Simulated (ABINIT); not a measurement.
# SnS2 (P-3m1): a self-consistent loop beyond G0W0, cycle by cycle, part 2 of 3

How far does self-consistency move the gap of SnS2 (P-3m1)?

ABINIT 10.8.3; PBE and many-body steps on it, plane waves. Known limits of the many-body steps: not at the basis limit; no spin-orbit coupling; coarse k mesh.

So far. Step 4 (G0W0): The gap on the mesh goes from 1.87 eV to 2.74 eV, a correction of +0.87 eV. Step 5 (QSGW, cycle 1): Against G0W0 in ABINIT (3×3×2 mesh, 127 bands, screening to 136.1 eV, Godby-Needs plasmon pole), the gap moves by +0.235 eV.

### Step 6. Screening, 3×3×2 mesh, 127 bands, screening to 136.1 eV

This step: RPA screening on PBE, plane waves, norm-conserving pseudopotentials.

run.abi

```
acell 3*1.0 Angstrom
rprim 
  3.645599877581 0.000000028408 0.000000000000
  -1.822799963392 3.157182091815 0.000000000000
  0.000000000000 0.000000000000 5.893400000000
ntypat 2
znucl 50 16
natom 3
typat 1 2 2
xred 
  0.000000000000 0.000000000000 0.000000000000
  0.333333333333 0.666666666667 0.252321583226
  0.666666666667 0.333333333333 0.747678416774
pp_dirpath "pseudos"
pseudos "Sn.upf, S.upf"
ecut 38
ngkpt 3 3 2
nshiftk 1
shiftk 0 0 0
kptopt 1
chksymbreak 0
istwfk *1
occopt 1
irdwfk 1
optdriver 3
nband 127
ecuteps 5
inclvkb 2
awtr 1
symchi 1
gwcalctyp 28
mbpt_sciss 1.181 eV
nqptdm 1
qptdm 
  0 0 0
indata_prefix "in"
outdata_prefix "out"
tmpdata_prefix "tmp"
```

Run with:

```
> OMP_NUM_THREADS=1 mpirun -n 4 abinit run.abi > log
```

What it wrote:

```text
.Version 10.8.3 of ABINIT. v10.8.2 released Aug 2026.

 Symmetries : space group P-3 m 1 (#164); Bravais hP (primitive hexag.)
[... echo of the input left out ...]
== DATASET  1 ==================================================================
-   mpi_nproc: 4, omp_nthreads: 1 (-1 if OMP is not activated)

--- !DatasetInfo
iteration_state: {dtset: 1, }
dimensions: {natom: 3, nkpt: 6, mband: 127, nsppol: 1, nspinor: 1, nspden: 1, mpw: 5179, }
cutoff_energies: {ecut:  38.0, pawecutdg:  -1.0, }
electrons: {nelect:   3.40000000E+01, charge:   0.00000000E+00, occopt:   1.00000000E+00, tsmear:   1.00000000E-02, }

 SCREENING: Calculation of the susceptibility and dielectric matrices

 Based on a program developped by R.W. Godby, V. Olevano, G. Onida, and L. Reining.
 Incorporated in ABINIT by V. Olevano, G.-M. Rignanese, and M. Torrent.
.Using double precision arithmetic ; gwpc =  8

[... cell and pseudopotentials left out ...]
--------------------------------------------------------------------------------

 ==== K-mesh for the wavefunctions ====
 Number of points in the irreducible wedge :     6
[... list of points left out ...]
 Together with 12 symmetry operations and time-reversal symmetry
 yields    18 points in the full Brillouin Zone.

 ==== Q-mesh for the screening function ====
 Number of points in the irreducible wedge :     6
[... list of points left out ...]
 Together with 12 symmetry operations and time-reversal symmetry
 yields    18 points in the full Brillouin Zone.

 setmesh: FFT mesh size selected  =    24x   24x   45
          total number of points  =        25920

 vcoul_init : cutoff-mode = AUXILIARY_FUNCTION
 q-points for optical limit:   1
     1)      0.000010    0.000020    0.000030

 Dielectric matrix will be calculated only for some
 selected q points provided by the user through the input variables
 nqptdm and qptdm

- screening: taking advantage of time-reversal symmetry
- Maximum band index for partially occupied states nbvw = 17
- Remaining bands to be divided among processors   nbcw = 110
- Number of bands treated by each node ~27

 rdqps: reading QP wavefunctions of the previous step
        looking for file in_QPS
 file not found, 1st iteration initialized with KS eigenelements

 screening : performing a first self-consistency
 update of the energies in W by a scissor operator
 applying a scissor operator of [eV] :   1.181

 Number of electrons calculated from density =   34.0000; Expected =   34.0000
 average of density, n =  0.074276
 r_s =    1.4758
 omega_plasma =   26.2893 [eV]

 calculating chi0 at frequencies [eV] :
  1    0.000000E+00    0.000000E+00
  2    0.000000E+00    2.628933E+01

--------------------------------------------------------------------------------
  q-point number  1        q = ( 0.000000, 0.000000, 0.000000) [r.l.u.]
--------------------------------------------------------------------------------
[... chi0 elements left out ...]
 For q-point:  0.000010 0.000020 0.000030
  dielectric constant =   9.1125
  dielectric constant without local fields =  10.4500

  Average fulfillment of the sum rule on Im[epsilon] for q-point    1 :     67.07  [%]
[... wings left out ...]
== END DATASET(S) ==============================================================
================================================================================

 -outvars: echo values of variables after computation  --------
           etotal      0.0000000000E+00
            nband         127
             nkpt           6
          spgroup         164
 [... the other variables as echoed above ...]

 Calculation completed.
```

Wall time 13 s (4 MPI ranks of Intel Xeon Platinum 8488C (Sapphire Rapids), shared host); peak memory 0.86 GiB; 53 s of CPU time.

Numbers from this step:

* ε∞ with local fields, on this mesh, along the program's q direction: 9.113
* the same without local fields: 10.45
* plasma frequency: 26.29 eV
* plane waves in the screening matrix: 251

This screening uses the functional's bands under a rigid shift, the mean opening of the cycle before.

### Step 7. Screening, 3×3×2 mesh, 127 bands, screening to 136.1 eV

This step: RPA screening on PBE from quasiparticle energies and orbitals, plane waves, norm-conserving pseudopotentials.

Changes to run.abi since step 6:

```diff
@@ -30,7 +30,11 @@
 symchi 1
+irdqps 1
 gwcalctyp 28
-mbpt_sciss 1.181 eV
-nqptdm 1
+nqptdm 5
 qptdm 
-  0 0 0
+  0.3333333333 0.0000000000 0.0000000000
+  0.3333333333 0.3333333333 0.0000000000
+  0.0000000000 0.0000000000 0.5000000000
+  0.3333333333 0.0000000000 0.5000000000
+  0.3333333333 0.3333333333 0.5000000000
 indata_prefix "in"
```

mrgscr.stdin

```
2
merged
q0_SCR
out_SCR
1
```

Run with:

```
> OMP_NUM_THREADS=1 mpirun -n 4 abinit run.abi > log; mrgscr < mrgscr.stdin
```

What it wrote:

```text
.Version 10.8.3 of ABINIT. v10.8.2 released Aug 2026.

 Symmetries : space group P-3 m 1 (#164); Bravais hP (primitive hexag.)
[... echo of the input left out ...]
== DATASET  1 ==================================================================
-   mpi_nproc: 4, omp_nthreads: 1 (-1 if OMP is not activated)

--- !DatasetInfo
iteration_state: {dtset: 1, }
dimensions: {natom: 3, nkpt: 6, mband: 127, nsppol: 1, nspinor: 1, nspden: 1, mpw: 5179, }
cutoff_energies: {ecut:  38.0, pawecutdg:  -1.0, }
[...]
q-point number  1        q = ( 0.333333, 0.000000, 0.000000) [r.l.u.]
--------------------------------------------------------------------------------
[... chi0 elements left out ...]
  Average fulfillment of the sum rule on Im[epsilon] for q-point    2 :     71.72  [%]

--------------------------------------------------------------------------------
  q-point number  2        q = ( 0.333333, 0.333333, 0.000000) [r.l.u.]
--------------------------------------------------------------------------------
[... chi0 elements left out ...]
  Average fulfillment of the sum rule on Im[epsilon] for q-point    3 :     68.76  [%]

 [... 3 further q-points ...]
```

Elapsed: 18 s, on 4 MPI ranks; peak memory 0.81 GiB; 69 s of CPU time.

This step gave:

```yaml
plasma_frequency: 26.29 eV
plane_waves_in_the_screening_matrix: 251
```

This screening reads the quasiparticle levels of the cycle before.

### Step 8. QSGW, cycle 2

The corrected levels of the last cycle go back in.

This step: QSGW on PBE, plane waves, norm-conserving pseudopotentials.

Changes to run.abi since step 7:

```diff
@@ -24,12 +24,10 @@
 irdwfk 1
-optdriver 3
+optdriver 4
 nband 127
-ecuteps 5
-inclvkb 2
-awtr 1
-symchi 1
-irdqps 1
 gwcalctyp 28
-nqptdm 5
-qptdm 
+ecutsigx 38
+symsigma 0
+nkptgw 6
+kptgw 
+  0.0000000000 0.0000000000 0.0000000000
   0.3333333333 0.0000000000 0.0000000000
@@ -39,2 +37,14 @@
   0.3333333333 0.3333333333 0.5000000000
+bdgw 
+  12 31
+  12 31
+  12 31
+  12 31
+  12 31
+  12 31
+ecuteps 5
+irdscr 1
+ppmodel 1
+irdqps 1
+rhoqpmix 0.3
 indata_prefix "in"
```

Run with:

```
> OMP_NUM_THREADS=1 mpirun -n 4 abinit run.abi > log
```

What it wrote:

```text
.Version 10.8.3 of ABINIT. v10.8.2 released Aug 2026.

 Symmetries : space group P-3 m 1 (#164); Bravais hP (primitive hexag.)
[... echo of the input left out ...]
== DATASET  1 ==================================================================
-   mpi_nproc: 4, omp_nthreads: 1 (-1 if OMP is not activated)

--- !DatasetInfo
iteration_state: {dtset: 1, }
dimensions: {natom: 3, nkpt: 6, mband: 127, nsppol: 1, nspinor: 1, nspden: 1, mpw: 5179, }
cutoff_energies: {ecut:  38.0, pawecutdg:  -1.0, }
[...]
.  kptgw no:  4; Maximum DeltaE = (  -0.080   0.000) for band index: 16
.  kptgw no:  5; Maximum DeltaE = (   0.076  -0.000) for band index: 20
.  kptgw no:  6; Maximum DeltaE = (   0.063   0.004) for band index: 19

== END DATASET(S) ==============================================================
================================================================================

 -outvars: echo values of variables after computation  --------
           etotal      0.0000000000E+00
            nband         127
             nkpt           6
          spgroup         164
 [... the other variables as echoed above ...]

 Calculation completed.
```

Run time: 94 s. Hardware: 4 MPI ranks; peak memory 1.4 GiB; 6.2 min of CPU time.

Numbers from this step:

* quasiparticle gap on the mesh: 3.020 eV
* gap of the density functional on the mesh: 1.875 eV
* k of the valence top: 0, 0, 0
* k of the conduction bottom: 0.3333, 0, 0.5
* least direct quasiparticle gap on the computed points: 3.063 eV

Against the cycle before, the gap moves by +0.043 eV.

### Step 9. Screening, 3×3×2 mesh, 127 bands, screening to 136.1 eV

This step: RPA screening on PBE, plane waves, norm-conserving pseudopotentials.

run.abi

```
acell 3*1.0 Angstrom
rprim 
  3.645599877581 0.000000028408 0.000000000000
  -1.822799963392 3.157182091815 0.000000000000
  0.000000000000 0.000000000000 5.893400000000
ntypat 2
znucl 50 16
natom 3
typat 1 2 2
xred 
  0.000000000000 0.000000000000 0.000000000000
  0.333333333333 0.666666666667 0.252321583226
  0.666666666667 0.333333333333 0.747678416774
pp_dirpath "pseudos"
pseudos "Sn.upf, S.upf"
ecut 38
ngkpt 3 3 2
nshiftk 1
shiftk 0 0 0
kptopt 1
chksymbreak 0
istwfk *1
occopt 1
irdwfk 1
optdriver 3
nband 127
ecuteps 5
inclvkb 2
awtr 1
symchi 1
gwcalctyp 28
mbpt_sciss 1.219 eV
nqptdm 1
qptdm 
  0 0 0
indata_prefix "in"
outdata_prefix "out"
tmpdata_prefix "tmp"
```

What it wrote:

```text
.Version 10.8.3 of ABINIT. v10.8.2 released Aug 2026.

 Symmetries : space group P-3 m 1 (#164); Bravais hP (primitive hexag.)
[... echo of the input left out ...]
== DATASET  1 ==================================================================
-   mpi_nproc: 4, omp_nthreads: 1 (-1 if OMP is not activated)

--- !DatasetInfo
iteration_state: {dtset: 1, }
dimensions: {natom: 3, nkpt: 6, mband: 127, nsppol: 1, nspinor: 1, nspden: 1, mpw: 5179, }
cutoff_energies: {ecut:  38.0, pawecutdg:  -1.0, }
[...]
[... chi0 elements left out ...]
 For q-point:  0.000010 0.000020 0.000030
  dielectric constant =   9.0580
  dielectric constant without local fields =  10.3830

  Average fulfillment of the sum rule on Im[epsilon] for q-point    1 :     67.16  [%]
[... wings left out ...]
== END DATASET(S) ==============================================================
================================================================================

 -outvars: echo values of variables after computation  --------
           etotal      0.0000000000E+00
            nband         127
             nkpt           6
          spgroup         164
 [... the other variables as echoed above ...]

 Calculation completed.
```

Wall time 13 s (4 MPI ranks); peak memory 0.83 GiB; 51 s of CPU time.

Numbers from this step:

```
ε∞ with local fields, on this mesh, along the program's q direction : 9.058
the same without local fields                                       : 10.38
plasma frequency                                                    : 26.29 eV
plane waves in the screening matrix                                 : 251
```

This screening uses the functional's bands under a rigid shift, the mean opening of the cycle before.

### Step 10. Screening, 3×3×2 mesh, 127 bands, screening to 136.1 eV

This step: RPA screening on PBE from quasiparticle energies and orbitals, plane waves, norm-conserving pseudopotentials.

Changes to run.abi since step 9:

```diff
@@ -30,7 +30,11 @@
 symchi 1
+irdqps 1
 gwcalctyp 28
-mbpt_sciss 1.219 eV
-nqptdm 1
+nqptdm 5
 qptdm 
-  0 0 0
+  0.3333333333 0.0000000000 0.0000000000
+  0.3333333333 0.3333333333 0.0000000000
+  0.0000000000 0.0000000000 0.5000000000
+  0.3333333333 0.0000000000 0.5000000000
+  0.3333333333 0.3333333333 0.5000000000
 indata_prefix "in"
```

mrgscr.stdin is that of step 7.

Run with:

```
> OMP_NUM_THREADS=1 mpirun -n 4 abinit run.abi > log; mrgscr < mrgscr.stdin
```

What it wrote:

```text
.Version 10.8.3 of ABINIT. v10.8.2 released Aug 2026.

 Symmetries : space group P-3 m 1 (#164); Bravais hP (primitive hexag.)
[... echo of the input left out ...]
== DATASET  1 ==================================================================
-   mpi_nproc: 4, omp_nthreads: 1 (-1 if OMP is not activated)

--- !DatasetInfo
iteration_state: {dtset: 1, }
dimensions: {natom: 3, nkpt: 6, mband: 127, nsppol: 1, nspinor: 1, nspden: 1, mpw: 5179, }
cutoff_energies: {ecut:  38.0, pawecutdg:  -1.0, }
[...]
q-point number  1        q = ( 0.333333, 0.000000, 0.000000) [r.l.u.]
--------------------------------------------------------------------------------
[... chi0 elements left out ...]
  Average fulfillment of the sum rule on Im[epsilon] for q-point    2 :     72.06  [%]

--------------------------------------------------------------------------------
  q-point number  2        q = ( 0.333333, 0.333333, 0.000000) [r.l.u.]
--------------------------------------------------------------------------------
[... chi0 elements left out ...]
  Average fulfillment of the sum rule on Im[epsilon] for q-point    3 :     69.05  [%]

 [... 3 further q-points ...]
```

Run time: 16 s. Hardware: 4 MPI ranks; peak memory 0.81 GiB.

This step gave:

* plasma frequency: 26.29 eV
* plane waves in the screening matrix: 251

This screening reads the quasiparticle levels of the cycle before.

### Step 11. QSGW, cycle 3

This step: QSGW on PBE, plane waves, norm-conserving pseudopotentials.

Changes to run.abi since step 10:

```diff
@@ -24,12 +24,10 @@
 irdwfk 1
-optdriver 3
+optdriver 4
 nband 127
-ecuteps 5
-inclvkb 2
-awtr 1
-symchi 1
-irdqps 1
 gwcalctyp 28
-nqptdm 5
-qptdm 
+ecutsigx 38
+symsigma 0
+nkptgw 6
+kptgw 
+  0.0000000000 0.0000000000 0.0000000000
   0.3333333333 0.0000000000 0.0000000000
@@ -39,2 +37,14 @@
   0.3333333333 0.3333333333 0.5000000000
+bdgw 
+  12 31
+  12 31
+  12 31
+  12 31
+  12 31
+  12 31
+ecuteps 5
+irdscr 1
+ppmodel 1
+irdqps 1
+rhoqpmix 0.3
 indata_prefix "in"
```

Run with:

```
> OMP_NUM_THREADS=1 mpirun -n 4 abinit run.abi > log
```

What it wrote:

```text
.Version 10.8.3 of ABINIT. v10.8.2 released Aug 2026.

 Symmetries : space group P-3 m 1 (#164); Bravais hP (primitive hexag.)
[... echo of the input left out ...]
== DATASET  1 ==================================================================
-   mpi_nproc: 4, omp_nthreads: 1 (-1 if OMP is not activated)

--- !DatasetInfo
iteration_state: {dtset: 1, }
dimensions: {natom: 3, nkpt: 6, mband: 127, nsppol: 1, nspinor: 1, nspden: 1, mpw: 5179, }
cutoff_energies: {ecut:  38.0, pawecutdg:  -1.0, }
[...]
.  kptgw no:  4; Maximum DeltaE = (  -0.010   0.000) for band index: 16
.  kptgw no:  5; Maximum DeltaE = (   0.004   0.002) for band index: 20
.  kptgw no:  6; Maximum DeltaE = (   0.013   0.002) for band index: 20

== END DATASET(S) ==============================================================
================================================================================

 -outvars: echo values of variables after computation  --------
           etotal      0.0000000000E+00
            nband         127
             nkpt           6
          spgroup         164
 [... the other variables as echoed above ...]

 Calculation completed.
```

Elapsed: 91 s, on 4 MPI ranks; peak memory 1.4 GiB; 6.1 min of CPU time.

This step gave:

```
quasiparticle gap on the mesh                         : 3.025 eV
gap of the density functional on the mesh             : 1.875 eV
k of the valence top                                  : 0, 0, 0
k of the conduction bottom                            : 0.3333, 0, 0.5
least direct quasiparticle gap on the computed points : 3.065 eV
```

Against the cycle before, the gap moves by +0.005 eV.

### Step 12. Screening, 3×3×2 mesh, 127 bands, screening to 136.1 eV

This step: RPA screening on PBE, plane waves, norm-conserving pseudopotentials.

run.abi

```
acell 3*1.0 Angstrom
rprim 
  3.645599877581 0.000000028408 0.000000000000
  -1.822799963392 3.157182091815 0.000000000000
  0.000000000000 0.000000000000 5.893400000000
ntypat 2
znucl 50 16
natom 3
typat 1 2 2
xred 
  0.000000000000 0.000000000000 0.000000000000
  0.333333333333 0.666666666667 0.252321583226
  0.666666666667 0.333333333333 0.747678416774
pp_dirpath "pseudos"
pseudos "Sn.upf, S.upf"
ecut 38
ngkpt 3 3 2
nshiftk 1
shiftk 0 0 0
kptopt 1
chksymbreak 0
istwfk *1
occopt 1
irdwfk 1
optdriver 3
nband 127
ecuteps 5
inclvkb 2
awtr 1
symchi 1
gwcalctyp 28
mbpt_sciss 1.225 eV
nqptdm 1
qptdm 
  0 0 0
indata_prefix "in"
outdata_prefix "out"
tmpdata_prefix "tmp"
```

What it wrote:

```text
.Version 10.8.3 of ABINIT. v10.8.2 released Aug 2026.

 Symmetries : space group P-3 m 1 (#164); Bravais hP (primitive hexag.)
[... echo of the input left out ...]
== DATASET  1 ==================================================================
-   mpi_nproc: 4, omp_nthreads: 1 (-1 if OMP is not activated)

--- !DatasetInfo
iteration_state: {dtset: 1, }
dimensions: {natom: 3, nkpt: 6, mband: 127, nsppol: 1, nspinor: 1, nspden: 1, mpw: 5179, }
cutoff_energies: {ecut:  38.0, pawecutdg:  -1.0, }
[...]
[... chi0 elements left out ...]
 For q-point:  0.000010 0.000020 0.000030
  dielectric constant =   9.0494
  dielectric constant without local fields =  10.3726

  Average fulfillment of the sum rule on Im[epsilon] for q-point    1 :     67.17  [%]
[... wings left out ...]
== END DATASET(S) ==============================================================
================================================================================

 -outvars: echo values of variables after computation  --------
           etotal      0.0000000000E+00
            nband         127
             nkpt           6
          spgroup         164
 [... the other variables as echoed above ...]

 Calculation completed.
```

Run time: 9.9 s. Hardware: 4 MPI ranks; peak memory 0.86 GiB.

This step gave:

```
ε∞ with local fields, on this mesh, along the program's q direction : 9.049
the same without local fields                                       : 10.37
plasma frequency                                                    : 26.29 eV
plane waves in the screening matrix                                 : 251
```

This screening uses the functional's bands under a rigid shift, the mean opening of the cycle before.

### Step 13. Screening, 3×3×2 mesh, 127 bands, screening to 136.1 eV

This step: RPA screening on PBE from quasiparticle energies and orbitals, plane waves, norm-conserving pseudopotentials.

Changes to run.abi since step 12:

```diff
@@ -30,7 +30,11 @@
 symchi 1
+irdqps 1
 gwcalctyp 28
-mbpt_sciss 1.225 eV
-nqptdm 1
+nqptdm 5
 qptdm 
-  0 0 0
+  0.3333333333 0.0000000000 0.0000000000
+  0.3333333333 0.3333333333 0.0000000000
+  0.0000000000 0.0000000000 0.5000000000
+  0.3333333333 0.0000000000 0.5000000000
+  0.3333333333 0.3333333333 0.5000000000
 indata_prefix "in"
```

mrgscr.stdin is that of step 10.

Run with:

```
> OMP_NUM_THREADS=1 mpirun -n 4 abinit run.abi > log; mrgscr < mrgscr.stdin
```

What it wrote:

```text
.Version 10.8.3 of ABINIT. v10.8.2 released Aug 2026.

 Symmetries : space group P-3 m 1 (#164); Bravais hP (primitive hexag.)
[... echo of the input left out ...]
== DATASET  1 ==================================================================
-   mpi_nproc: 4, omp_nthreads: 1 (-1 if OMP is not activated)

--- !DatasetInfo
iteration_state: {dtset: 1, }
dimensions: {natom: 3, nkpt: 6, mband: 127, nsppol: 1, nspinor: 1, nspden: 1, mpw: 5179, }
cutoff_energies: {ecut:  38.0, pawecutdg:  -1.0, }
[...]
q-point number  1        q = ( 0.333333, 0.000000, 0.000000) [r.l.u.]
--------------------------------------------------------------------------------
[... chi0 elements left out ...]
  Average fulfillment of the sum rule on Im[epsilon] for q-point    2 :     72.08  [%]

--------------------------------------------------------------------------------
  q-point number  2        q = ( 0.333333, 0.333333, 0.000000) [r.l.u.]
--------------------------------------------------------------------------------
[... chi0 elements left out ...]
  Average fulfillment of the sum rule on Im[epsilon] for q-point    3 :     69.06  [%]

 [... 3 further q-points ...]
```

Wall time 16 s (4 MPI ranks); peak memory 0.81 GiB; 63 s of CPU time.

This step gave:

* plasma frequency: 26.29 eV
* plane waves in the screening matrix: 251

This screening reads the quasiparticle levels of the cycle before.

(Continued in part 3 of 3.)

[Paths, hosts, dates, memory and timing lines, banners, echoed tables and standing remarks are left out of the program output.]

[Logs are printed without paths, hosts, clocks, repeated set-up lines and the standing remarks that a program may print on its own settings, such as how far it seeks lower states.]

[Runs of the session that timed out or met a known fault of the program may be left out.]

[Hosts, paths, dates, database ids (printed as entryN), source tags and the programs' standing remarks are cut or masked in the printed files.]

[G0W0 gaps are taken among the corrected bands and points alone; a level outside them can change the order at an edge.]

[Where the unnamed code stands beside ABINIT at settings called matched, ABINIT's density can come from a denser mesh and the files from another edition; pairs whose starting gaps differed by over 0.03 eV were left out, so agreement reads better than it is.]
